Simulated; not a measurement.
# Charge state +1 of V_S-H in ZnS (F-43m), part 2 of 2

Aim: the structure, spin and electronic states of V_S-H in ZnS (F-43m) with charge +1. The model is a cell of 54 host atoms with 1 S taken out and 1 H put in.

Plane-wave PAW DFT, r2SCAN; relaxation and single points of a defect supercell at fixed charge in a uniform background.

So far. Step 2 (Geometry, r2SCAN): Neighbours of the added atoms: H54: Zn34 1.72, Zn32 1.75, Zn16 3.02 Å.

**3. Single point**

Level of this step: plane-wave PAW DFT, r2SCAN; single point of a charged defect supercell on the structure relaxed with r2SCAN; PAW set soft_1.

The relaxed structure is kept and the sampling changed to a 2×2×2 shifted mesh. This run also reports how far each state near the gap is spread, and the spin density at the nuclei.

The sampling is now a 2×2×2 shifted mesh.

Input file qp1_M2.point/input.yaml:

```yaml
crystal:
  checkpoint: "../qp1_M2.relax.run"
  host: checkpoint
total_charge: 1
basis:
  ecutwfc: 500
  xc_grid: 2
hamiltonian:
  xc: r2scan
  pseudopotentials: { kind: paw, paw: { folder: soft_1 } }
kpoints:
  mp_grid: { grid: [2, 2, 2], shift: [0.5, 0.5, 0.5] }
magnetization:
  spin_polarized: true
  initial_magnetization: 2
  spin_locking: { lock_magnetization: hard }
scf:
  occupations: { method: fermi_dirac, width: 0.01 }
  max_iter: 100
output:
  forces: true
  eigenvalues: true
  charged_corrections:
    epsilon: 6.09
    static_epsilon: 9.21
    defect_position: [0.25, 0.583333, 0.583333]
  eigenstates: { localisation: true }
  populations: true
  efg: {}
  band_densities: [{ bands: [v1, v1] }, { bands: [c1, c1] }]
  write_density: true
  write_potential: true
  volumetric_format: npy
  elf: true
checkpoint:
  read: "../qp1_M2.relax.run"
  write: "../qp1_M2.point.run"
  compress: false
  write_wavefunctions: false
  write_every: 100000
```

Started as:

```sh
> dft run input.yaml --threads 4 --pin off --max-ram 15073MiB --backend cpu --events-out ev --progress --plain --runs-dir out
```

Numbers of over 12 decimals in the logs are rounded to 6 here.

What it wrote:

```text
[...]
crystal.checkpoint: the structure is that of <dir>, a `relax` run, at its step 13: its result, under r2scan at a charge of 1 e; 54 atoms read, 0 with a starting moment; crystal.structure_sha256 for this input is
[...]
Crystal: 54 atoms, lattice volume = 1057.178 Å³
Basis set: ecut = 500 eV, 26813 PW (Γ), exchange–correlation on 180×180×180 points (8 copies of the dense FFT grid, shifted against one another)
Bands: 295, of which v1, the nominal top of the filled ones, is band 240 counted from 1 (239 counted from 0)
Symmetry: 1 space group operations
[...]
k-points: 4 of 8 (time reversal used)
[...]
Stability of the state it starts from, as read at its close in the collinear treatment: not read, because the mixer in use, unlike msr1, does not test its closes by its own steps (another_mixer); its run was given moments
Starting moments: Σ|m| = 2 μB on 54 of 54 sites; this step starts from the density that it was given
[...]
SCF iter  15: F=-113414.026703 eV  HF=-113414.026703 eV  |F-HF|=5.63e-9  |Δ(HF+E_count)|=   2.88e-8  Δρ=1.03e-6 (↑9.96e-7 ↓1.03e-6)  dr2=5.29e-8  dr2_τ=1.64e-10  dr2_m=2.89e-10  M=2.000 μB ∫|m|=2.165 μB  ethr=1.81e-11  ⟨swp⟩=8.0  Hψ=15396  notcnv=0
SCF 1 converged in 15 iterations: F = -113414.026703 eV  dr2 = 5.29e-8
[...]
this state was not tested for a lower state beside it, because the mixer in use, unlike msr1, does not test its closes by its own steps (another_mixer; see scf.mixing.algorithm and scf.lower_state_search)
SCF converged after 15 iterations
Magnetization: 2.0000 μB (241.0000 up, 239.0000 down)
Absolute magnetization: 2.1791 μB (∫|ρ↑−ρ↓|, with the PAW one-centre terms)
[...]
Per-site moments (μB) at R_I (Å): [(0.00573872, 0.958586), (0.025985, 0.960159), (0.0051019, 0.959647), [... 51 left out ...]
Free energy (F): -113414.026703 eV
[...]
Internal energy: -113414.022888 eV  (E = F + TS)
E sigma→0 (E₀):  -113414.024796 eV
Entropy (-TS):   -0.003815 eV (-0.071 meV/atom)
Fermi energy:    6.102320 (↑ 7.724465, ↓ 5.137107) eV
[...]
--- Forces (eV/Å), atoms counted from 1 ---
  atom   1  Zn     0.03391773     0.03528723    -0.00138174
  atom   2  S     -0.04859911    -0.05740553     0.01509390
  [... 5 atoms left out ...]
  atom   8  S     -0.02073995    -0.01621564    -0.01573368
  [... 2 atoms left out ...]
  atom  11  S     -0.02715844    -0.03033863     0.00403099
  [... 4 atoms left out ...]
  atom  16  Zn    -0.01920490     0.09181260    -0.03283532
  [... 4 atoms left out ...]
  atom  21  S     -0.03526605     0.00272964     0.02593750
  [... 3 atoms left out ...]
  atom  25  S     -0.02229715    -0.02629285     0.01066424
  [... 2 atoms left out ...]
  atom  28  Zn     0.09142773    -0.02266530    -0.03159423
  [... 3 atoms left out ...]
  atom  32  Zn     0.03524015     0.03790293     0.06712630
  [... 1 atom left out ...]
  atom  34  Zn     0.02000944     0.01986267     0.00082317
  [... 16 atoms left out ...]
  atom  51  S     -0.00081307    -0.03468349     0.02317933
  [... 2 atoms left out ...]
  atom  54  H     -0.10004521    -0.10241510    -0.04000455
  max |Σ_I F_I| component: 8.87e-4 eV/Å
--- PAW observables at the nuclei: V_zz in 10²¹ V/m², potentials from the cell's mean, atoms counted from 1 ---
  [... 14 lines on atoms farther from the defect left out ...]
  atom   8  S  V_zz =    +2.074942   η = 0.3900   by run symmetry: allowed
            electrostatic potential = -1632.325369 V   contact ρ = 19866.546037 e/Å³   contact ρ_s (e/Å³): all electrons +0.168155, valence +0.158300
  [... 4 lines on atoms farther from the defect left out ...]
  atom  11  S  V_zz =    +1.804782   η = 0.2706   by run symmetry: allowed
[...]
atom  16  Zn V_zz =    +4.369475   η = 0.9094   by run symmetry: allowed
[...]
atom  21  S  V_zz =    +1.938627   η = 0.5582   by run symmetry: allowed
[...]
atom  25  S  V_zz =    -0.961193   η = 0.9128   by run symmetry: allowed
[...]
atom  28  Zn V_zz =    +4.460829   η = 0.8853   by run symmetry: allowed
[...]
atom  32  Zn V_zz =    +3.558693   η = 0.0845   by run symmetry: allowed
[...]
atom  34  Zn V_zz =    +3.749843   η = 0.1977   by run symmetry: allowed
[...]
atom  51  S  V_zz =    +1.933358   η = 0.5618   by run symmetry: allowed
[...]
atom  54  H  V_zz =    +0.992383   η = 0.0464   by run symmetry: allowed
[...]
--- Charged-cell corrections in eV (Makov–Payne, q = +1.000 e, ε = 6.090 of the electrons, 9.210 with the ions) ---
[...]
E_corr1          = +0.335193  (monopole, q²α_M/2εL)
  F Makov-Payne    = n/a  (the rows are of the electrons' constant alone; dft place-levels tells what screens the charge)
[...]
--- Band table (eV; the first three rows and the last of 8) ---
[...]
[... further k-points left out ...]
--- Löwdin populations: 54 sites ---
  site symbol       q [e]    m [muB]
     0     Zn     10.6697     0.0011
     1      S      7.1034     0.0394
  [... 5 atoms left out ...]
     7      S      7.0882     0.0367
  [... 2 atoms left out ...]
    10      S      7.0929     0.0329
  [... 4 atoms left out ...]
    15     Zn     10.8796     0.2263
  [... 4 atoms left out ...]
    20      S      7.1075     0.0483
  [... 3 atoms left out ...]
    24      S      7.1119     0.0319
  [... 2 atoms left out ...]
    27     Zn     10.8773     0.2235
  [... 3 atoms left out ...]
    31     Zn     10.6801     0.0009
  [... 1 atom left out ...]
    33     Zn     10.6755     0.0040
  [... 16 atoms left out ...]
    50      S      7.1075     0.0486
  [... 2 atoms left out ...]
    53      H      1.5795     0.0301
  spilling = 0.010775 (of n_electrons = 480.000000)
--- Band densities, each state counted as filled ---
  window                                       electrons  max residual (eV)  cut levels
  bands: [v1, v1]                    1.000000 + 1.000000             9.4e-5           0
  bands: [c1, c1]                    1.000000 + 1.000000             4.3e-4           0
```

Wall time 8 min (4 threads of Arm Neoverse V2, shared host); peak memory 8 GiB; 30 min of CPU time.

Under r2SCAN at a 2×2×2 shifted mesh the largest force component on this structure is 0.10 eV/Å, so it isn't at rest in these settings.

States next to the filling edge at the first k-point, on the run's own zero (eigenstates.tsv). The participation number counts the atoms that a state is spread over, of 54; bands count from 0.

```csv
spin,band,energy (eV),occupation,participation,largest share on,share
down,232,4.674,1.00,29.7,S2,0.07
down,233,4.697,1.00,31.8,S39,0.08
down,234,4.734,1.00,36.3,S21,0.05
down,235,4.839,1.00,43.8,S31,0.04
down,236,4.885,1.00,37.1,S37,0.05
down,237,4.912,1.00,38.2,S51,0.05
down,238,5.270,0.00,36.9,S49,0.04
down,239,5.300,0.00,37.8,S31,0.04
down,240,7.862,0.00,11.2,Zn16,0.18
down,241,8.711,0.00,43.6,Zn34,0.05
down,242,8.943,0.00,20.9,Zn32,0.12
up,235,4.805,1.00,42.4,S31,0.04
up,236,4.828,1.00,37.1,S37,0.05
up,237,4.845,1.00,38.0,S21,0.05
up,238,5.209,1.00,36.7,S49,0.04
up,239,5.220,1.00,37.0,S31,0.04
up,240,6.986,1.00,8.3,Zn16,0.22
up,241,8.598,0.00,39.1,Zn34,0.07
up,242,8.903,0.00,23.9,Zn32,0.11
up,243,9.086,0.00,8.7,Zn28,0.22
up,244,9.343,0.00,47.8,Zn30,0.03
up,245,9.570,0.00,47.3,Zn40,0.05
```

Valence electrons by atom (Löwdin), nearest atoms first, with the excess over far atoms of the same element, which can also hold differences between inequivalent host sites (the log counts sites from 0):

```csv
atom,distance from the centre (Å),electrons,excess
H54,1.02,1.580,-
Zn32,2.16,10.680,0.009
Zn28,2.25,10.877,0.206
Zn16,2.25,10.880,0.208
Zn34,2.27,10.676,0.004
S8,3.66,7.088,-0.014
S21,3.69,7.108,0.005
S51,3.69,7.107,0.005
```

The largest moments in the atoms' spheres: Zn16 0.07, Zn28 0.07, S45 0.05, S4 0.05, S47 0.04, S6 0.04 μB.

Isotropic hyperfine couplings from the contact spin densities (Fermi contact term with core polarisation, no dipolar part), the largest:

```csv
atom,isotope,distance from the centre (Å),contact spin density (e/Å³),A (MHz)
Zn16,67Zn,2.25,7.60,157.9
Zn28,67Zn,2.25,7.47,155.1
H54,1H,1.02,0.158,52.2
S45,33S,3.86,0.622,15.8
S4,33S,3.86,0.618,15.7
S47,33S,3.85,0.579,14.7
S6,33S,3.85,0.575,14.6
Zn34,67Zn,2.27,0.608,12.6
S27,33S,3.85,0.248,6.3
S15,33S,3.86,0.246,6.3
```

Spin density in the ac plane at fractional y = 0.583, through the centre, with atoms of S within 0.45 Å of it.

Values in e/Å³, 13 rows by 16 columns, each cell a mean:
```
 0.000  0.000  0.003  0.006  0.001  0.001  0.000  0.001  0.006  0.002  0.001  0.000  0.002  0.007  0.006  0.002
 0.002  0.000  0.001  0.002  0.004  0.006  0.000  0.000  0.001  0.003  0.007  0.001  0.000  0.001  0.013  0.018
 0.004  0.006  0.003  0.000  0.001  0.003  0.001  0.000  0.000  0.001  0.002  0.001  0.000  0.000  0.002  0.002
 0.014  0.040  0.026  0.006  0.000  0.000  0.000  0.001  0.001  0.000  0.000  0.001  0.000  0.002  0.001  0.001
 0.012  0.052  0.058  0.019  0.000  0.000  0.001  0.002  0.009  0.006  0.001  0.002  0.005  0.007  0.016  0.005
 0.003  0.023  0.038  0.021  0.001  0.003  0.004  0.001  0.004  0.004  0.007  0.002  0.004  0.015  0.010  0.017
 0.003  0.001  0.007  0.008  0.001  0.000  0.004  0.002  0.001  0.003  0.006  0.002  0.001  0.003  0.005  0.006
 0.000  0.000  0.001  0.001  0.000 -0.001  0.001  0.001  0.001  0.000  0.000  0.000  0.000  0.000  0.000  0.000
 0.000  0.000  0.003  0.005  0.001  0.000  0.000  0.002  0.004  0.002  0.000  0.000  0.000  0.003  0.004  0.000
 0.000  0.000  0.001  0.004  0.004  0.005  0.000  0.000  0.003  0.002  0.002  0.000  0.000  0.003  0.003  0.002
 0.003  0.000  0.000  0.001  0.004  0.005  0.001  0.000  0.001  0.004  0.005  0.001  0.000  0.000  0.002  0.007
 0.001  0.000  0.000  0.000  0.001  0.001  0.000  0.000  0.000  0.000  0.001  0.001  0.002  0.002  0.000  0.001
 0.000  0.000  0.001  0.001  0.000  0.001  0.000  0.001  0.003  0.001  0.000  0.002  0.006  0.011  0.005  0.000
```
Columns run along a (11.4 Å), rows up along c (11.4 Å). Atoms in or near the plane, at fractional coordinates: S at (0.25, 0.26), S at (0.25, 0.90), S at (0.59, 0.25), S at (0.59, 0.58), S at (0.58, 0.92), S at (0.92, 0.25), S at (0.91, 0.58), S at (0.92, 0.92).

Electrostatic potential energy in the ac plane at fractional y = 0.583, through the centre, with atoms of S within 0.45 Å of it. With pseudopotentials it is smooth inside the atoms' cores, unlike the true potential.

Ten even steps from '_' (-35 eV) to '@' (11 eV), each cell a mean:
```
%%####%%%%##--::==##%%%%####%%%%==____--##%%####%%%%##::__..==%%
%%@@@@@@@@##..____..**%%@@@@@@%%==__....::##@@@@@@@@%%::__..__==
##@@@@@@@@%%++__..__::%%@@@@@@@@%%--______++%%@@@@@@@@##::____..
##@@@@@@@@@@%%**::..--##@@@@@@@@@@%%**====**%%@@@@@@@@@@%%++==++
%%@@@@@@@@@@@@@@%%####%%@@@@@@@@@@@@@@%%%%%%@@@@@@@@@@@@@@@@%%%%
++##@@@@@@@@@@@@@@@@%%@@@@@@@@@@@@@@@@@@%%##%%@@@@@@@@@@@@@@%%**
__..++%%@@@@@@@@@@%%%%##%%@@@@@@@@@@@@@@##++++##%%@@@@@@@@@@##--
..__::**@@@@@@@@@@@@##++++##%%@@%%####%%%%**==++##%%%%####%%%%++
**====**@@@@@@@@@@@@@@##**##%%%%++....--##%%####%%%%##::__::++%%
%%%%%%%%@@@@@@@@@@@@@@@@@@%%@@%%++__......##@@@@@@@@##::__..__==
##@@@@@@@@@@@@@@@@@@@@@@@@@@@@@@%%==______==%%@@@@@@@@**..____..
##@@@@@@@@@@@@@@@@@@@@@@@@@@@@@@@@%%**--::++%%@@@@@@@@@@##==--==
%%@@@@@@@@@@@@@@@@@@@@@@@@@@@@@@@@@@@@%%%%%%@@@@@@@@@@@@@@@@%%%%
##%%@@@@@@@@@@@@@@%%####%%@@@@@@@@@@@@@@%%%%%%@@@@@@@@@@@@@@@@%%
==++##@@@@@@@@@@@@%%##++++##@@@@@@@@@@@@%%++++**%%@@@@@@@@@@%%##
++==++%%%%%%**++##%%%%##**##%%%%##**##%%%%**====##%%%%####%%%%%%
%%####%%%%##..____==%%%%%%%%%%%%==..__--##%%##**##%%%%==....==##
%%@@@@@@@@%%::__::__--%%@@@@@@@@++__......##@@@@@@@@%%==__..__--
**@@@@@@@@@@##--____..##@@@@@@@@%%==______==%%@@@@@@@@##::______
**@@@@@@@@@@@@%%**++**%%@@@@@@@@@@@@##==--**%%@@@@@@@@@@%%++----
%%@@@@@@@@@@@@@@@@%%%%@@@@@@@@@@@@@@@@%%%%%%@@@@@@@@@@@@@@@@%%%%
%%%%@@@@@@@@@@@@@@%%##%%%%@@@@@@@@@@@@@@%%##%%@@@@@@@@@@@@@@@@%%
++++##@@@@@@@@@@@@%%++==**%%@@@@@@@@@@@@##++==##%%@@@@@@@@@@%%##
++--++%%@@%%%%%%%%%%**====##%%%%######%%%%**==++##%%%%##**%%%%%%
```
Columns run along a (11.4 Å; values clipped at the 3rd and 97th percentile), rows up along c (11.4 Å). Atoms in or near the plane, at fractional coordinates: S at (0.25, 0.26), S at (0.25, 0.90), S at (0.59, 0.25), S at (0.59, 0.58), S at (0.58, 0.92), S at (0.92, 0.25), S at (0.91, 0.58), S at (0.92, 0.92).

Valence density in the ac plane at fractional y = 0.583, through the centre, with atoms of S within 0.45 Å of it. It is the smooth field of the valence electrons, not physical close to the nuclei.

Values in e/Å³, 13 rows by 16 columns, each cell a mean:
```
0.3 0.3 0.5 0.9 0.8 0.4 0.2 0.4 1.0 0.8 0.6 0.3 0.3 0.8 0.8 0.8
0.4 0.1 0.2 0.7 0.8 0.7 0.1 0.1 0.5 0.8 0.9 0.2 0.1 0.3 0.8 1.0
0.3 0.1 0.0 0.1 0.5 0.5 0.1 0.0 0.1 0.3 0.4 0.2 0.0 0.0 0.2 0.5
1.5 0.4 0.1 0.0 0.1 0.3 0.2 0.1 0.2 0.2 0.4 0.4 0.2 0.2 0.2 0.5
1.0 0.6 0.1 0.1 0.1 0.3 0.4 0.4 0.8 0.8 0.5 0.4 0.3 0.8 0.9 0.6
0.4 0.1 0.1 0.1 0.1 0.3 0.2 0.2 0.7 0.7 0.9 0.3 0.1 0.6 0.7 0.9
0.3 0.1 0.0 0.0 0.1 0.2 0.1 0.1 0.1 0.5 0.7 0.3 0.1 0.1 0.4 0.7
0.4 0.2 0.1 0.1 0.1 0.4 0.3 0.1 0.1 0.1 0.3 0.3 0.1 0.1 0.1 0.3
0.5 0.4 0.5 0.8 0.6 0.3 0.3 0.4 0.7 0.6 0.4 0.5 0.3 0.5 0.6 0.4
0.4 0.2 0.4 0.9 0.7 0.7 0.1 0.2 0.9 0.7 0.8 0.2 0.2 0.7 0.8 0.9
0.5 0.1 0.1 0.3 0.8 0.6 0.1 0.0 0.3 0.8 0.8 0.2 0.1 0.1 0.6 0.9
0.3 0.1 0.0 0.1 0.2 0.3 0.1 0.1 0.1 0.2 0.4 0.2 0.1 0.1 0.1 0.3
0.6 0.3 0.2 0.3 0.3 0.5 0.4 0.3 0.4 0.3 0.4 0.5 0.3 0.4 0.4 0.3
```
Columns run along a (11.4 Å), rows up along c (11.4 Å). Atoms in or near the plane, at fractional coordinates: S at (0.25, 0.26), S at (0.25, 0.90), S at (0.59, 0.25), S at (0.59, 0.58), S at (0.58, 0.92), S at (0.92, 0.25), S at (0.91, 0.58), S at (0.92, 0.92).

From the caveats of place-levels on the r2SCAN run of this state at a 2×2×2 shifted mesh, each cut to its opening words:

- charge +1 (2 μB): it parts from the run at its places by a charge that spreads by about 3.4 Å along one vector (1.6 Å or more is wide), by its potential at epsilon 6.09, taken [...]
- charge +1 (2 μB): its displacements don't fall off away from the defect: farther atoms stand 0.012 Å off the host's places
- charge +1 (2 μB): its moments are held at its close (magnetization.spin_locking), by a field of 0.965 eV a Bohr magneton, and its energy and levels are of the state that this [...]
- charge +1 (2 μB): flagged: stability check not made

**4. Outcome**

```yaml
charge: +1
total_moment: 2.00 μB, locked in the input
energy_over_the_lowest_state_of_this_charge_uncorrected: 2.67 eV
energy_gained_in_the_first_finished_relaxation_of_this_state_as_set_up: 0.82 eV, from the start as set up
largest_displacement_from_the_places_given_at_the_start: 0.79 Å
atoms_nearest_to_the_centre: H 1.02, Zn 2.16, Zn 2.25, Zn 2.25, Zn 2.27, S 3.66, S 3.69, S 3.69, S 3.70 Å
states_at_the_filling_edge: filled in part
```

At charge +1 the cell relaxes by 0.82 eV from its start (a figure that depends in part on that start) in its first finished relaxation; after the last one (r2SCAN) atoms stand up to 0.79 Å from the places given at the start. place-levels (r2SCAN) holds charge +1 at 0 μB (lowest) and 2 μB (2.59 eV over the lowest), and puts (+2/+1) at 0.00 eV (with band filling) and (+1/0) at 2.30 eV above the valence top, with a gap of 2.70 eV. Another run of this charge, with another spin or start, lies 2.67 eV lower under r2SCAN at a 2×2×2 shifted mesh, so this is not the ground state. The energy fell by 0.825 eV from the randomly displaced start; against the sites as typed, H54 ends farthest off, by 0.79 Å, once the mean shift is taken out. Under r2SCAN at a 2×2×2 shifted mesh, some levels at the filling edge are filled in part, under a smearing of 0.01 eV. Under r2SCAN the spin or a carrier reads as spread out; as far as it is, those hyperfine couplings shrink as the cell grows and aren't those of a centre alone. Limits: r2SCAN makes the gap too small and tends to spread out bound carriers; force components of up to 0.10 eV/Å remain in a run at the final settings.

[Logs are printed without paths, hosts, clocks, repeated set-up lines and the standing remarks that a program may print on its own settings, such as how far it seeks lower states.]

[Hosts, paths, dates, database ids (printed as entryN), source tags and the programs' standing remarks are cut or masked in the printed files.]

[A defect's name tells the site on which it was built; relaxed atoms can leave that site.]

[For some hosts the program warned that the k-mesh of the response run may be too coarse for force constants and the static dielectric constant; such warnings are not shown here.]
